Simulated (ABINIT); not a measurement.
## GeS (Pnma): modes at Γ and the response to a field

Which modes does GeS (Pnma) have at the zone centre?

Program: ABINIT 10.8.3. Level of theory: DFT LDA, scalar-relativistic, plane waves, HGH norm-conserving pseudopotentials. Results are calculated unless marked as measured.

## 1. Set-up

The structure is orthorhombic, space group Pnma (No. 62). The conventional cell has a = 10.481 Å, b = 3.646 Å, c = 4.299 Å, α = 90.00°, β = 90.00°, γ = 90.00°. Ge has 3 S at 2.44 to 2.45 Å nearest. Nearest to S lie 3 Ge at 2.44 to 2.45 Å. Farther neighbours and most contacts between anions are not listed.

## 2. A probe with smearing

A first run with smearing and empty bands tells whether the crystal has a gap, which decides between fixed occupations and smearing later on.

Contents of probe.abi:

```
# ground state
tolvrs 1.0d-08
prtden 1
prtwf 1

# basis, mesh and filling
ecut 24.0
ixc 7
ngkpt 2 6 4
nshiftk 1
shiftk 0.0 0.0 0.0
istwfk *1
occopt 7
tsmear 0.005
nband 29
nstep 100
diemac 9.0
prtebands 0
prtgsr 0
useylm 1

# cell and atoms
acell 3*1.0 Angstrom
rprim 
    10.481 0.0 0.0
    0.0 3.646 0.0
    0.0 0.0 4.299
ntypat 2
znucl 32 16
natom 8
typat 1 1 1 1 2 2 2 2
xred 
    0.1221000000 0.25 0.1277000000
    0.3779000000 0.75 0.6277000000
    0.6221000000 0.25 0.3723000000
    0.8779000000 0.75 0.8723000000
    0.8495000000 0.25 0.5023000000
    0.6505000000 0.75 0.0023000000
    0.3495000000 0.25 0.9977000000
    0.1505000000 0.75 0.4977000000
pp_dirpath "./pseudo"
pseudos "Ge.hgh, S.hgh"
```

Launch:

```bash
OMP_NUM_THREADS=1 mpirun -n 16 abinit probe.abi > probe.log
```

Numbers of over 12 decimals in the logs are rounded to 6 here.

probe.abo, the main output file:

```text
[banners, grids, parts of the stress and lines that vanish by symmetry left out]
- input  file    -> probe.abi
- output file    -> probe.abo
- root for input  files -> probei
[...]
Symmetries : space group Pn m a (# 62); Bravais oP (primitive ortho.)
[...]
mpw =        6264          nfft =      103680          nkpt =          24
[...]
== DATASET  1 ==================================================================
[...]
-    --> not optimal distribution: autoparal keyword recommended in input file <--
[...]
cutoff_energies: {ecut:  24.0, pawecutdg:  -1.0, }
[...]
Exchange-correlation functional for the present dataset will be:
  LDA: Perdew-Wang 92 LSD fit to Ceperley-Alder data - ixc=7
[...]
ETOT  1  -56.548147519242    -5.655E+01 2.798E-02 1.446E+03
 ETOT  2  -56.800095557217    -2.519E-01 6.772E-03 6.800E+02
 ETOT  3  -57.019845339330    -2.197E-01 1.382E-03 6.128E+00
 ETOT  4  -57.021741115579    -1.896E-03 7.800E-04 2.061E-02
 ETOT  5  -57.021745177788    -4.062E-06 2.297E-04 2.888E-03
 ETOT  6  -57.021746330086    -1.152E-06 5.795E-04 1.613E-05
 ETOT  7  -57.021746332973    -2.886E-09 1.074E-04 2.773E-06
 ETOT  8  -57.021746333763    -7.901E-10 2.307E-04 1.693E-08
 ETOT  9  -57.021746333766    -2.721E-12 3.329E-05 7.639E-10
 At SCF step    9       vres2   =  7.64E-10 < tolvrs=  1.00E-08 =>converged.
[...]
sigma(1 1)=  1.28391141E-04  sigma(3 2)=  0.00000000E+00
  sigma(2 2)=  1.25105336E-04  sigma(3 1)=  0.00000000E+00
  sigma(3 3)=  1.26887298E-04  sigma(2 1)=  0.00000000E+00
[...]
convergence: {deltae: -2.721E-12, res2:  7.639E-10, residm:  3.329E-05, diffor: null, }
etotal    :  -5.70217463E+01
[...]
sigma(1 1)=  1.28391141E-04  sigma(3 2)=  0.00000000E+00
  sigma(2 2)=  1.25105336E-04  sigma(3 1)=  0.00000000E+00
  sigma(3 3)=  1.26887298E-04  sigma(2 1)=  0.00000000E+00
[...]
- sigma(1 1)=  3.77739779E+00  sigma(3 2)=  0.00000000E+00
- sigma(2 2)=  3.68072605E+00  sigma(3 1)=  0.00000000E+00
- sigma(3 3)=  3.73315319E+00  sigma(2 1)=  0.00000000E+00
[...]
fcart      2.5592315690E-03 -0.0000000000E+00  1.4035171665E-03
           strten      1.2839114137E-04  1.2510533558E-04  1.2688729787E-04
================================================================================

[key lines of the parts left out:]
pressure_GPa:  -3.7304E+00
```

It took 13 s on 16 MPI ranks of Arm Neoverse V1, shared host; 3.4 min of CPU time.

Numbers from this step:

| Item | Value |
| --- | --- |
| volume per atom | 20.54 Å³ |
| pressure | -3.730 GPa |
| gap on the k-mesh | 1.034 eV |

A gap of 1.0 eV opens on this mesh, so the crystal is taken as an insulator; the printed pressure holds the stress of the finite basis too.

## 3. Relaxation

The harmonic expansion needs vanishing forces, and a free crystal bears no stress, so cell and atoms are brought to rest. Stress is more sensitive to the basis than forces are: the last 3 Ha under the cutoff are smoothed with ecutsm, and the cutoff is raised above that of the later runs.

Contents of relax.abi:

```
# relaxation
ionmov 2
optcell 2
dilatmx 1.08
ntime 40
tolmxf 1.0d-05
tolvrs 1.0d-14
prtwf 0
prtden 0
chksymtnons 0

# basis, mesh and filling
ecut 31.0
ecutsm 3.0
ixc 7
ngkpt 2 6 6
nshiftk 1
shiftk 0.0 0.0 0.0
istwfk *1
occopt 1
nband 20
nstep 100
diemac 9.0
prtebands 0
prtgsr 0
useylm 1

# cell and atoms
acell 3*1.0 Angstrom
rprim 
    10.481 0.0 0.0
    0.0 3.646 0.0
    0.0 0.0 4.299
ntypat 2
znucl 32 16
natom 8
typat 1 1 1 1 2 2 2 2
xred 
    0.1221000000 0.25 0.1277000000
    0.3779000000 0.75 0.6277000000
    0.6221000000 0.25 0.3723000000
    0.8779000000 0.75 0.8723000000
    0.8495000000 0.25 0.5023000000
    0.6505000000 0.75 0.0023000000
    0.3495000000 0.25 0.9977000000
    0.1505000000 0.75 0.4977000000
pp_dirpath "./pseudo"
pseudos "Ge.hgh, S.hgh"
```

Launch:

```bash
OMP_NUM_THREADS=1 mpirun -n 16 abinit relax.abi > relax.log
```

relax.abo, the main output file:

```text
[banners, grids, parts of the stress and lines that vanish by symmetry left out]
- input  file    -> relax.abi
- output file    -> relax.abo
- root for input  files -> relaxi
[...]
Symmetries : space group Pn m a (# 62); Bravais oP (primitive ortho.)
[...]
mpw =       11548          nfft =      194400          nkpt =          32
[...]
== DATASET  1 ==================================================================
[...]
cutoff_energies: {ecut:  31.0, pawecutdg:  -1.0, }
[...]
Exchange-correlation functional for the present dataset will be:
  LDA: Perdew-Wang 92 LSD fit to Ceperley-Alder data - ixc=7
[...]
ETOT  1  -56.527832991819    -5.653E+01 4.285E-02 2.610E+03
 ETOT  2  -56.826720988910    -2.989E-01 2.068E-03 1.139E+03
 ETOT  3  -57.023772313766    -1.971E-01 1.196E-03 1.232E+01
 ETOT  4  -57.025920125263    -2.148E-03 8.701E-05 1.375E-01
 ETOT  5  -57.025936523654    -1.640E-05 7.373E-06 8.831E-03
[...]
At SCF step   16       vres2   =  4.82E-15 < tolvrs=  1.00E-14 =>converged.
[...]
sigma(1 1)=  1.10171897E-04  sigma(3 2)=  0.00000000E+00
  sigma(2 2)=  1.07904592E-04  sigma(3 1)=  0.00000000E+00
  sigma(3 3)=  1.06245614E-04  sigma(2 1)=  0.00000000E+00
[...]
convergence: {deltae: -1.492E-13, res2:  4.824E-15, residm:  4.068E-15, diffor: null, }
etotal    :  -5.70259384E+01
[...]
ETOT  1  -57.026295434597    -5.703E+01 7.917E+02 6.742E+00
[...]
At SCF step   14       vres2   =  5.10E-16 < tolvrs=  1.00E-14 =>converged.
[...]
sigma(1 1)=  8.82578634E-05  sigma(3 2)=  0.00000000E+00
  sigma(2 2)=  8.57094833E-05  sigma(3 1)=  0.00000000E+00
  sigma(3 3)=  8.56144113E-05  sigma(2 1)=  0.00000000E+00
[...]
convergence: {deltae:  3.553E-14, res2:  5.103E-16, residm:  1.436E-19, diffor: null, }
etotal    :  -5.70270238E+01
[...]
ETOT  1  -57.019089739718    -5.702E+01 7.239E+01 9.256E+01
[...]
At SCF step   14       vres2   =  6.11E-15 < tolvrs=  1.00E-14 =>converged.
[...]
sigma(1 1)=  1.82156171E-06  sigma(3 2)=  0.00000000E+00
  sigma(2 2)= -2.59737819E-06  sigma(3 1)=  0.00000000E+00
  sigma(3 3)=  6.62793777E-06  sigma(2 1)=  0.00000000E+00
[...]
convergence: {deltae: -6.395E-14, res2:  6.111E-15, residm:  3.326E-15, diffor: null, }
etotal    :  -5.70287481E+01
[...]
ETOT  1  -57.028817659615    -5.703E+01 5.642E-05 2.273E-01
[...]
At SCF step   12       vres2   =  6.74E-15 < tolvrs=  1.00E-14 =>converged.
[...]
sigma(1 1)=  3.82595039E-06  sigma(3 2)=  0.00000000E+00
  sigma(2 2)= -1.61640785E-06  sigma(3 1)=  0.00000000E+00
  sigma(3 3)=  9.29570550E-06  sigma(2 1)=  0.00000000E+00
[...]
convergence: {deltae:  5.045E-13, res2:  6.742E-15, residm:  1.661E-17, diffor: null, }
etotal    :  -5.70288507E+01
[...]
ETOT  1  -57.015426838501    -5.702E+01 1.435E+04 1.052E+02
[...]
sigma(1 1)=  6.49913918E-06  sigma(3 2)=  0.00000000E+00
  sigma(2 2)= -1.86147639E-05  sigma(3 1)=  0.00000000E+00
[...]
convergence: {deltae: -5.826E-13, res2:  4.557E-15, residm:  4.524E-15, diffor: null, }
etotal    :  -5.70297558E+01
[...]
ETOT  1  -57.029647903874    -5.703E+01 1.243E-02 1.139E+00
[...]
convergence: {deltae: -3.126E-13, res2:  3.519E-15, residm:  5.501E-17, diffor: null, }
etotal    :  -5.70297995E+01
[...]
ETOT  1  -57.028647515013    -5.703E+01 1.094E+01 9.287E+00
[...]
convergence: {deltae: -9.663E-13, res2:  6.749E-15, residm:  5.267E-17, diffor: null, }
etotal    :  -5.70299592E+01
[...]
ETOT  1  -57.029871125669    -5.703E+01 3.163E-02 1.167E+00
[...]
convergence: {deltae: -2.629E-13, res2:  5.749E-15, residm:  1.339E-15, diffor: null, }
etotal    :  -5.70300678E+01
[...]
ETOT  1  -57.030073150950    -5.703E+01 1.795E+01 6.180E-01
[...]
convergence: {deltae:  1.371E-12, res2:  5.319E-16, residm:  4.947E-18, diffor: null, }
etotal    :  -5.70301342E+01
[...]
ETOT  1  -57.030085037569    -5.703E+01 3.218E-08 5.216E-01
[...]
convergence: {deltae: -4.974E-13, res2:  2.898E-16, residm:  9.640E-19, diffor: null, }
etotal    :  -5.70301467E+01
[...]
convergence: {deltae: -2.842E-14, res2:  4.081E-15, residm:  1.482E-18, diffor: null, }
etotal    :  -5.70301520E+01
[...]
convergence: {deltae: -1.421E-13, res2:  1.810E-15, residm:  5.610E-19, diffor: null, }
etotal    :  -5.70301576E+01
[...]
convergence: {deltae:  7.816E-13, res2:  6.444E-15, residm:  3.099E-17, diffor: null, }
etotal    :  -5.70301602E+01
[...]
convergence: {deltae: -2.700E-13, res2:  9.628E-16, residm:  3.193E-19, diffor: null, }
etotal    :  -5.70301742E+01
[...]
convergence: {deltae:  1.194E-12, res2:  4.664E-15, residm:  3.217E-16, diffor: null, }
etotal    :  -5.70301772E+01
[...]
convergence: {deltae: -2.842E-14, res2:  2.209E-15, residm:  1.878E-17, diffor: null, }
etotal    :  -5.70301772E+01
[...]
ETOT  1  -57.030176708652    -5.703E+01 3.555E-05 6.888E-03
[...]
convergence: {deltae: -1.769E-12, res2:  5.702E-15, residm:  3.539E-17, diffor: null, }
etotal    :  -5.70301773E+01
[...]
ETOT  1  -57.030176172933    -5.703E+01 4.061E-04 1.523E-02
[...]
convergence: {deltae: -2.629E-13, res2:  6.479E-15, residm:  9.778E-19, diffor: null, }
etotal    :  -5.70301775E+01
[...]
ETOT  1  -57.030175750549    -5.703E+01 4.549E-03 2.447E-02
[...]
convergence: {deltae: -6.750E-13, res2:  2.326E-15, residm:  2.127E-19, diffor: null, }
etotal    :  -5.70301779E+01
[...]
ETOT  1  -57.030177586156    -5.703E+01 1.704E-08 9.681E-03
[...]
convergence: {deltae: -8.527E-14, res2:  1.107E-15, residm:  1.278E-19, diffor: null, }
etotal    :  -5.70301784E+01
[...]
ETOT  1  -57.030178385152    -5.703E+01 1.110E-08 4.467E-03
[...]
At SCF step   12       vres2   =  7.09E-16 < tolvrs=  1.00E-14 =>converged.
[...]
sigma(2 2)= -4.03152320E-07  sigma(3 1)=  0.00000000E+00
  sigma(3 3)= -4.02713281E-07  sigma(2 1)=  0.00000000E+00
[...]
convergence: {deltae:  8.527E-13, res2:  7.086E-16, residm:  4.258E-19, diffor: null, }
etotal    :  -5.70301788E+01
[...]
ETOT  1  -57.030177971702    -5.703E+01 9.183E-10 1.025E-02
[...]
ETOT 11  -57.030178861849     4.619E-13 6.489E-19 1.308E-14
 ETOT 12  -57.030178861849    -2.913E-13 1.824E-19 2.145E-16
 At SCF step   12       vres2   =  2.15E-16 < tolvrs=  1.00E-14 =>converged.
[...]
sigma(1 1)= -4.92525487E-08  sigma(3 2)=  0.00000000E+00
  sigma(2 2)= -7.96338534E-08  sigma(3 1)=  0.00000000E+00
  sigma(3 3)= -8.10447903E-08  sigma(2 1)=  0.00000000E+00
[...]
convergence: {deltae: -2.913E-13, res2:  2.145E-16, residm:  1.824E-19, diffor: null, }
etotal    :  -5.70301789E+01
[...]
At Broyd/MD step  33, gradients are converged :
[...]
sigma(1 1)= -4.92525487E-08  sigma(3 2)=  0.00000000E+00
  sigma(2 2)= -7.96338534E-08  sigma(3 1)=  0.00000000E+00
  sigma(3 3)= -8.10447903E-08  sigma(2 1)=  0.00000000E+00
[...]
- sigma(1 1)= -1.44906001E-03  sigma(3 2)=  0.00000000E+00
- sigma(2 2)= -2.34290886E-03  sigma(3 1)=  0.00000000E+00
- sigma(3 3)= -2.38442005E-03  sigma(2 1)=  0.00000000E+00
[...]
fcart      3.0633627790E-06 -0.0000000000E+00  2.4610795596E-06
           strten     -4.9252548672E-08 -7.9633853417E-08 -8.1044790303E-08
================================================================================

[key lines of the parts left out:]
pressure_GPa:   2.0588E-03
Total energy (etotal) [Ha]= -5.70301788618490E+01
```

Wall time 11 min (16 MPI ranks).

Relaxation path (22 of 33):

```csv
step,energy less that of the first step (eV),largest force (eV/Å),volume (Å³)
1,0.0000,0.1507,164.28
3,-0.0765,0.2181,156.92
4,-0.0792,0.1994,156.83
6,-0.1051,0.0580,153.01
7,-0.1094,0.0336,151.61
9,-0.1142,0.0306,151.36
10,-0.1145,0.0315,151.71
12,-0.1148,0.0167,151.93
13,-0.1149,0.0111,151.85
15,-0.1149,0.0078,151.67
16,-0.1150,0.0067,151.56
18,-0.1152,0.0092,151.54
19,-0.1152,0.0087,151.66
21,-0.1152,0.0066,151.78
22,-0.1153,0.0059,151.83
24,-0.1153,0.0035,151.85
25,-0.1153,0.0035,151.78
27,-0.1153,0.0035,151.72
28,-0.1153,0.0034,151.70
30,-0.1154,0.0031,151.65
31,-0.1154,0.0025,151.65
33,-0.1154,0.0003,151.71
```

```csv
"conventional cell, symmetrised",before,after,change
a (Å),10.481,10.196,-2.7 %
b (Å),3.646,3.625,-0.6 %
c (Å),4.299,4.104,-4.5 %
volume (Å³/atom),20.54,18.96,-7.7 %
```

The atoms that moved most (Å, as changes of fractional coordinates times the final cell):

```csv
atom,dx,dy,dz,length
Ge2,0.025,0.000,-0.039,0.047
Ge4,0.025,0.000,0.039,0.047
Ge1,-0.025,0.000,-0.039,0.047
Ge3,-0.025,0.000,0.039,0.047
S8,-0.027,0.000,0.018,0.032
S6,-0.027,0.000,-0.018,0.032
S5,0.027,0.000,-0.018,0.032
S7,0.027,0.000,0.018,0.032
```

Numbers from this step:

| Quantity | Value |
| --- | --- |
| volume per atom | 18.96 Å³ |
| pressure | 0.002059 GPa |

The volume changes by -7.7 % in this run and stands -7.7 % from the first cell.

## 4. Self-consistent run for the response

The response is built on these wavefunctions, so the potential is converged far more tightly than an energy would need. The mesh is shifted off Γ, since shifted meshes converge sums over the zone faster.

Contents of gs.abi:

```
# ground state
tolvrs 1.0d-16
prtden 1
prtwf 1

# basis, mesh and filling
ecut 24.0
ixc 7
ngkpt 2 8 6
nshiftk 1
shiftk 0.5 0.5 0.5
istwfk *1
occopt 1
nband 20
nstep 100
diemac 9.0
prtebands 0
prtgsr 0
useylm 1

# cell and atoms
acell 3*1.0 Angstrom
rprim 
    10.19602273 0.0 0.0
    0.0 3.625425609 0.0
    0.0 0.0 4.10422963
ntypat 2
znucl 32 16
natom 8
typat 1 1 1 1 2 2 2 2
xred 
    0.1196403445 0.25 0.1180797724
    0.3803596555 0.75 0.6180797724
    0.6196403445 0.25 0.3819202276
    0.8803596555 0.75 0.8819202276
    0.8521140283 0.25 0.4978855108
    0.6478859717 0.75 -0.0021144892
    0.3521140283 0.25 1.0021144892
    0.1478859717 0.75 0.5021144892
pp_dirpath "./pseudo"
pseudos "Ge.hgh, S.hgh"
```

Launch:

```bash
OMP_NUM_THREADS=1 mpirun -n 16 abinit gs.abi > gs.log
```

gs.abo, the main output file:

```text
[banners, grids, parts of the stress and lines that vanish by symmetry left out]
- input  file    -> gs.abi
- output file    -> gs.abo
- root for input  files -> gsi
[...]
Symmetries : space group Pn m a (# 62); Bravais oP (primitive ortho.)
[...]
mpw =        5781          nfft =      103680          nkpt =          12
[...]
== DATASET  1 ==================================================================
[...]
-    --> not optimal distribution: autoparal keyword recommended in input file <--
[...]
cutoff_energies: {ecut:  24.0, pawecutdg:  -1.0, }
[...]
Exchange-correlation functional for the present dataset will be:
  LDA: Perdew-Wang 92 LSD fit to Ceperley-Alder data - ixc=7
[...]
ETOT  1  -56.589443409276    -5.659E+01 3.900E-02 1.306E+03
 ETOT  2  -56.866902354516    -2.775E-01 1.398E-04 5.107E+02
 ETOT  3  -57.026905636400    -1.600E-01 8.821E-04 4.831E+00
 ETOT  4  -57.028430598951    -1.525E-03 9.075E-06 3.801E-02
 ETOT  5  -57.028439582634    -8.984E-06 4.398E-07 1.786E-03
[...]
ETOT 13  -57.028440154283    -4.690E-13 3.591E-17 3.466E-15
 ETOT 14  -57.028440154282     7.461E-13 1.403E-18 2.337E-17
 At SCF step   14       vres2   =  2.34E-17 < tolvrs=  1.00E-16 =>converged.
[...]
sigma(1 1)=  3.37964983E-05  sigma(3 2)=  0.00000000E+00
  sigma(2 2)=  2.65091793E-05  sigma(3 1)=  0.00000000E+00
  sigma(3 3)=  2.21016206E-05  sigma(2 1)=  0.00000000E+00
[...]
convergence: {deltae:  7.461E-13, res2:  2.337E-17, residm:  1.403E-18, diffor: null, }
etotal    :  -5.70284402E+01
[...]
sigma(1 1)=  3.37964983E-05  sigma(3 2)=  0.00000000E+00
  sigma(2 2)=  2.65091793E-05  sigma(3 1)=  0.00000000E+00
  sigma(3 3)=  2.21016206E-05  sigma(2 1)=  0.00000000E+00
[...]
- sigma(1 1)=  9.94327310E-01  sigma(3 2)=  0.00000000E+00
- sigma(2 2)=  7.79926980E-01  sigma(3 1)=  0.00000000E+00
- sigma(3 3)=  6.50252129E-01  sigma(2 1)=  0.00000000E+00
[...]
fcart     -9.2563050256E-04 -0.0000000000E+00 -5.2795787561E-04
           strten      3.3796498339E-05  2.6509179253E-05  2.2101620631E-05
================================================================================

[key lines of the parts left out:]
pressure_GPa:  -8.0817E-01
```

It took 6.7 s on 16 MPI ranks.

Read from the output:

| Quantity | Value |
| --- | --- |
| pressure | -0.8082 GPa |

The cell stands at -0.81 GPa: the relaxation ran with a smoothed and higher cutoff and on another k mesh.

## 5. The gap at rest

Empty bands on the ground state's density check that the gap assumed so far is there in this cell.

Contents of gap.abi:

```
# empty bands on the ground state's density
iscf -2
getden_filepath "gso_DEN"
tolwfr 1.0d-12
nbdbuf 2
prtwf 0

# basis, mesh and filling
ecut 24.0
ixc 7
ngkpt 2 8 6
nshiftk 1
shiftk 0.0 0.0 0.0
istwfk *1
occopt 1
nband 24
nstep 100
diemac 9.0
prtebands 0
prtgsr 0
useylm 1

# cell and atoms
acell 3*1.0 Angstrom
rprim 
    10.19602273 0.0 0.0
    0.0 3.625425609 0.0
    0.0 0.0 4.10422963
ntypat 2
znucl 32 16
natom 8
typat 1 1 1 1 2 2 2 2
xred 
    0.1196403445 0.25 0.1180797724
    0.3803596555 0.75 0.6180797724
    0.6196403445 0.25 0.3819202276
    0.8803596555 0.75 0.8819202276
    0.8521140283 0.25 0.4978855108
    0.6478859717 0.75 -0.0021144892
    0.3521140283 0.25 1.0021144892
    0.1478859717 0.75 0.5021144892
pp_dirpath "./pseudo"
pseudos "Ge.hgh, S.hgh"
```

Launch:

```bash
OMP_NUM_THREADS=1 mpirun -n 16 abinit gap.abi > gap.log
```

gap.abo, the main output file:

```text
[banners, grids, parts of the stress and lines that vanish by symmetry left out]
- input  file    -> gap.abi
- output file    -> gap.abo
- root for input  files -> gapi
[...]
Symmetries : space group Pn m a (# 62); Bravais oP (primitive ortho.)
[...]
mpw =        5802          nfft =      103680          nkpt =          40
[...]
== DATASET  1 ==================================================================
[...]
-    --> not optimal distribution: autoparal keyword recommended in input file <--
[...]
cutoff_energies: {ecut:  24.0, pawecutdg:  -1.0, }
[...]
Exchange-correlation functional for the present dataset will be:
  LDA: Perdew-Wang 92 LSD fit to Ceperley-Alder data - ixc=7
[...]
-outvars: echo values of variables after computation
            acell      1.8897261259E+00  1.8897261259E+00  1.8897261259E+00 Bohr
================================================================================
```

Elapsed: 11 s, on 16 MPI ranks; 3 min of CPU time.

This step gave:

```
gap on the k-mesh : 0.7456 eV
```

In this cell the gap on the mesh is 0.75 eV, indirect (smallest direct 0.96 eV), so fixed occupations hold.

(Part 1 of 2 ends here.)

[Host names and launcher messages were left out of these logs when they were recorded.]

[Logs are printed without paths, hosts, clocks, repeated set-up lines and the standing remarks that a program may print on its own settings, such as how far it seeks lower states.]

[Hosts, paths, dates, database ids (printed as entryN), source tags and the programs' standing remarks are cut or masked in the printed files.]
